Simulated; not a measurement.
# Bi_Ga (+1) in a 54-atom cell of GaN (F-43m), part 2 of 2

One charge state (+1) of a substitutional impurity in GaN (F-43m), run in a cell of 54 host atoms with 1 Ga taken out and 1 Bi put in.

Plane-wave PAW DFT, r2SCAN; relaxation and single points of a defect supercell at fixed charge in a uniform background.

So far: The structure; Geometry, r2SCAN.

**3. Levels and charges at this geometry**

Level of this step: plane-wave PAW DFT, r2SCAN; single point of a charged defect supercell on the structure relaxed with r2SCAN; PAW set soft_1.

This run also reports how far each state near the gap is spread, and the spin density at the nuclei.

qp1_M1.point/input.yaml

```yaml
crystal:
  checkpoint: "../qp1_M1.relax.run"
  host: checkpoint
total_charge: 1
basis:
  ecutwfc: 500
  xc_grid: 2
hamiltonian:
  xc: r2scan
  pseudopotentials: { kind: paw, paw: { folder: soft_1 } }
kpoints:
  mp_grid: { grid: [2, 2, 2], shift: [0.5, 0.5, 0.5] }
magnetization:
  spin_polarized: true
  initial_magnetization: 1
  spin_locking: { lock_magnetization: hard }
scf:
  occupations: { method: fixed }
  max_iter: 80
output:
  forces: true
  eigenvalues: true
  charged_corrections:
    epsilon: 6.0
    static_epsilon: 10.56
    defect_position: [0.333333, 0.666667, 0.666667]
  eigenstates: { localisation: true }
  populations: true
  efg: {}
checkpoint:
  read: "../qp1_M1.relax.run"
  write: "../qp1_M1.point.run"
  compress: false
  write_wavefunctions: false
  write_every: 100000
```

Started as:

```sh
dft run input.yaml --threads 4 --pin off --max-ram 7536MiB --backend cpu --events-out ev --progress --plain --runs-dir out
```

Numbers of over 12 decimals in the logs are rounded to 6 here.

The log of the run:

```text
[...]
crystal.checkpoint: the structure is that of <dir>, a `relax` run, at its step 5: its result, under r2scan at a charge of 1 e; 54 atoms read, 0 with a starting moment; crystal.structure_sha256 for this input is
Bi: output.efg is read without spin–orbit coupling, which moves field gradients at and beside such atoms by some per cent and up to a factor of two; PAW files take it under magnetization.noncollinear and magnetization.spin_orbit
[...]
Crystal: 54 atoms, lattice volume = 614.353 Å³
Basis set: ecut = 500 eV, 15593 PW (Γ), exchange–correlation on 144×144×144 points (8 copies of the dense FFT grid, shifted against one another)
Bands: 298, of which v1, the nominal top of the filled ones, is band 244 counted from 1 (243 counted from 0)
Symmetry: 1 space group operations
[...]
k-points: 4 of 8 (time reversal used)
[...]
Stability of the state it starts from, as read at its close in the collinear treatment: not read, because the mixer in use, unlike msr1, does not test its closes by its own steps (another_mixer); its run was given moments
Starting moments: Σ|m| = 1 μB on 54 of 54 sites; this step starts from the density that it was given
[...]
SCF iter   1: F=—  HF=-121391.383120 eV  |F-HF|=—  |Δ(HF+E_count)|=         —  Δρ=1.05e-6 (↑1.03e-6 ↓1.05e-6)  dr2=1.91e-8  dr2_τ=6.77e-11  dr2_m=1.01e-11  M=1.000 μB ∫|m|=1.231 μB  β_m=1.20  ethr=1.24e-11  ⟨swp⟩=3.0  Hψ=5876  notcnv=0
[...]
SCF iter   2: F=-121391.383120 eV  HF=-121391.383120 eV  |F-HF|=1.78e-9  |Δ(HF+E_count)|=   1.48e-9  Δρ=7.96e-7 (↑7.96e-7 ↓7.91e-7)  dr2=1.21e-8  dr2_τ=4.22e-11  dr2_m=4.20e-13  M=1.000 μB ∫|m|=1.231 μB  ethr=3.93e-12  ⟨swp⟩=2.0  Hψ=4347  notcnv=0
SCF 1 converged in 2 iterations: F = -121391.383120 eV  dr2 = 1.21e-8
[...]
this state was not tested for a lower state beside it, because the mixer in use, unlike msr1, does not test its closes by its own steps (another_mixer; see scf.mixing.algorithm and scf.lower_state_search)
SCF converged after 2 iterations
Magnetization: 1.0000 μB (244.0000 up, 243.0000 down)
Absolute magnetization: 1.2243 μB (∫|ρ↑−ρ↓|, with the PAW one-centre terms)
[...]
Per-site moments (μB) at R_I (Å): [(-3.773233979577101e-6, 0.802305), (-0.000114031, 0.801938), (-2.091392570083599e-6, 0.802327), [... 51 left out ...]
Free energy (F): -121391.383120 eV
[...]
Internal energy: -121391.383120 eV  (E = F + TS)
E sigma→0 (E₀):  -121391.383120 eV
Fermi energy:    11.192192 (↑ 11.192192, ↓ 9.741441) eV
[...]
--- Forces (eV/Å), atoms counted from 1 ---
  atom   1  Ga     0.00194203    -0.00251860    -0.00157919
  atom   2  N      0.00090059     0.00006051     0.00196625
  [... 14 atoms left out ...]
  atom  17  Ga    -0.00329917     0.00075705    -0.00031955
  atom  18  N     -0.00128448    -0.00016519     0.00025648
  [... 2 atoms left out ...]
  atom  21  Ga     0.00296214    -0.00210694     0.00091876
  [... 7 atoms left out ...]
  atom  29  Ga     0.00014749    -0.00428708     0.00192594
  atom  30  N     -0.00162313    -0.00032743    -0.00257388
  [... 2 atoms left out ...]
  atom  33  Ga     0.00032604     0.00071489    -0.00306901
  atom  34  N     -0.00044280    -0.00182927    -0.00162833
  atom  35  Bi    -0.00267007    -0.00434330    -0.00515865
  atom  36  N      0.00754100     0.00598558     0.00607724
  [... 14 atoms left out ...]
  atom  51  Ga    -0.00194877     0.00101329     0.00105714
  [... 3 atoms left out ...]
  max |Σ_I F_I| component: 6.62e-4 eV/Å
--- PAW observables at the nuclei: V_zz in 10²¹ V/m², potentials from the cell's mean, atoms counted from 1 ---
  [... 32 lines on atoms farther from the defect left out ...]
  atom  17  Ga V_zz =    -2.681756   η = 0.9276   by run symmetry: allowed
            electrostatic potential = -4135.786807 V   contact ρ = 191345.160109 e/Å³   contact ρ_s (e/Å³): all electrons -0.130448, valence -0.128058
  atom  18  N  V_zz =    +1.468621   η = 0.0448   by run symmetry: allowed
[...]
atom  21  Ga V_zz =    -2.682481   η = 0.9009   by run symmetry: allowed
[...]
atom  29  Ga V_zz =    -2.682574   η = 0.9286   by run symmetry: allowed
[...]
atom  30  N  V_zz =    +1.469786   η = 0.0462   by run symmetry: allowed
[...]
atom  33  Ga V_zz =    -2.682046   η = 0.9309   by run symmetry: allowed
[...]
atom  34  N  V_zz =    +1.469577   η = 0.0454   by run symmetry: allowed
[...]
atom  35  Bi V_zz =    +0.217573   η = 0.1435   by run symmetry: allowed
[...]
atom  36  N  V_zz =    +1.531300   η = 0.0009   by run symmetry: allowed
[...]
atom  51  Ga V_zz =    -2.682556   η = 0.9048   by run symmetry: allowed
[...]
--- Charged-cell corrections in eV (Makov–Payne, q = +1.000 e, ε = 6.000 of the electrons, 10.560 with the ions) ---
[...]
E_corr1          = +0.407697  (monopole, q²α_M/2εL)
  F Makov-Payne    = n/a  (the rows are of the electrons' constant alone; dft place-levels tells what screens the charge)
[...]
--- Band table (eV; the first three rows and the last of 8) ---
[...]
[... further k-points left out ...]
--- Löwdin populations: 54 sites ---
  site symbol       q [e]    m [muB]
     0     Ga     12.1500     0.0001
     1      N      5.7969    -0.0001
  [... 14 atoms left out ...]
    16     Ga     12.1689    -0.0027
    17      N      5.8004     0.2183
  [... 2 atoms left out ...]
    20     Ga     12.1691    -0.0020
  [... 7 atoms left out ...]
    28     Ga     12.1689    -0.0027
    29      N      5.8005     0.2178
  [... 2 atoms left out ...]
    32     Ga     12.1689    -0.0027
    33      N      5.8005     0.2180
    34     Bi     13.4636     0.0710
    35      N      5.7996     0.2246
  [... 14 atoms left out ...]
    50     Ga     12.1691    -0.0020
  [... 3 atoms left out ...]
  spilling = 0.001760 (of n_electrons = 487.000000)
```

The job ended after 1.7 min (4 threads of Arm Neoverse V2, shared host; peak memory 4.8 GiB; 6.3 min of CPU time).

States next to the filling edge at the first k-point, on the run's own zero (eigenstates.tsv). The participation number counts the atoms that a state is spread over, of 54; bands count from 0.

```csv
spin,band,energy (eV),occupation,participation,largest share on,share
down,237,9.034,1.00,33.3,N28,0.06
down,238,9.035,1.00,30.7,N50,0.05
down,239,9.278,1.00,36.8,N20,0.04
down,240,9.278,1.00,36.8,N50,0.04
down,241,9.741,1.00,35.4,N44,0.04
down,242,9.741,1.00,35.4,N2,0.04
down,243,11.678,0.00,9.4,Bi35,0.16
down,244,12.974,0.00,48.2,Bi35,0.04
down,245,13.992,0.00,23.5,Bi35,0.14
down,246,14.082,0.00,20.0,Bi35,0.17
down,247,14.083,0.00,20.0,Bi35,0.17
up,238,9.017,1.00,30.5,N6,0.05
up,239,9.242,1.00,36.3,N46,0.04
up,240,9.242,1.00,36.3,N20,0.04
up,241,9.709,1.00,33.7,N44,0.05
up,242,9.709,1.00,33.7,N2,0.05
up,243,10.888,1.00,7.9,Bi35,0.17
up,244,12.881,0.00,51.8,Bi35,0.03
up,245,13.824,0.00,17.7,Bi35,0.18
up,246,13.907,0.00,14.3,Bi35,0.21
up,247,13.907,0.00,14.3,Bi35,0.21
up,248,14.522,0.00,51.8,Ga9,0.03
```

Under r2SCAN at the first k-point of a 2×2×2 shifted mesh, the highest filled state is spin up, spread over 8 of 54 atoms, and the lowest empty one, 0.79 eV above it, is spin down, spread over 9 of 54 atoms.

Valence electrons by atom (Löwdin), nearest atoms first, with the excess over far atoms of the same element, which can also hold differences between inequivalent host sites (the log counts sites from 0):

```csv
atom,distance from the centre (Å),electrons,excess
Bi35,0.01,13.464,-
N34,2.17,5.800,0.002
N18,2.17,5.800,0.002
N30,2.17,5.800,0.002
N36,2.18,5.800,0.001
Ga33,3.24,12.169,0.021
Ga21,3.24,12.169,0.021
Ga17,3.24,12.169,0.021
```

The largest moments in the atoms' spheres: N36 0.18, N18 0.18, N34 0.18, N30 0.18, Bi35 0.07, N54 0.01 μB.

Contact couplings A = (2/3) μ0 ge μB gN μN ρs / (2S h), for each element's most abundant magnetic isotope:

```csv
atom,isotope,distance from the centre (Å),contact spin density (e/Å³),A (MHz)
Bi35,209Bi,0.01,170,18465.5
N18,14N,2.17,0.950,45.5
N34,14N,2.17,0.949,45.5
N30,14N,2.17,0.949,45.4
N36,14N,2.18,0.945,45.2
Ga23,69Ga,3.25,-0.131,-20.8
Ga31,69Ga,3.25,-0.131,-20.8
Ga53,69Ga,3.25,-0.131,-20.8
Ga17,69Ga,3.24,-0.130,-20.8
Ga33,69Ga,3.24,-0.130,-20.8
```

From the caveats of place-levels on the r2SCAN run of this state at a 2×2×2 shifted mesh, each cut to its opening words:

- charge +1 (1 μB): flagged: stability check not made

**4. What came out**

```
charge                                                                 : +1
total moment                                                           : 1.00 μB, locked in the input
energy gained in the first finished relaxation of this state as set up : 3.93 eV, from the randomly displaced start
largest displacement from the ideal sites                              : 0.23 Å
neighbours of Bi35                                                     : N 2.17, N 2.17, N 2.17, N 2.17, Ga 3.24, Ga 3.24, Ga 3.24, Ga 3.24, Ga 3.24, Ga 3.24, Ga 3.24, Ga 3.24, Ga 3.24, Ga 3.25 Å
correction by place-levels, image charge and alignment (r2SCAN)        : 0.61 eV
move of Bi35 off its site                                              : 0.00 Å
highest filled state at the first k-point                              : spin up, spread over 8 of 54 atoms
lowest empty state at the first k-point                                : 0.79 eV above it, spin down, spread over 9 of 54 atoms
largest moment in an atom's sphere                                     : 0.18 μB on N36; 3 others come within a tenth of that
largest contact hyperfine coupling                                     : 18466 MHz (209Bi, Bi35)
```

**Reading.** At charge +1 the cell relaxes by 3.93 eV from its start (a figure that depends in part on that start) in its first finished relaxation; after the last one (r2SCAN) atoms stand up to 0.23 Å from the ideal sites; at the first k-point the highest filled state is spread over 8 of 54 atoms and the lowest empty one lies 0.79 eV above it. place-levels (r2SCAN) holds charge +1 at 1 μB, and puts (+1/0) at 1.74 eV above the valence top, with a gap of 2.17 eV. The energy fell by 3.928 eV from the randomly displaced start; against the sites as typed, N36 ends farthest off, by 0.23 Å, once the mean shift is taken out. Against a neutral run at the same places, place-levels reads the difference in charge as narrow (0.96 Å where it is widest against the cell, wide from 1.35 Å); the carrier so read can be that of either run. Limits: r2SCAN makes the gap too small and tends to spread out bound carriers; spin–orbit coupling, which can matter with heavy atoms, is left out.

[Logs are printed without paths, hosts, clocks, repeated set-up lines and the standing remarks that a program may print on its own settings, such as how far it seeks lower states.]

[Hosts, paths, dates, database ids (printed as entryN), source tags and the programs' standing remarks are cut or masked in the printed files.]

[A defect's name tells the site on which it was built; relaxed atoms can leave that site.]

[For some hosts the program warned that the k-mesh of the response run may be too coarse for force constants and the static dielectric constant; such warnings are not shown here.]
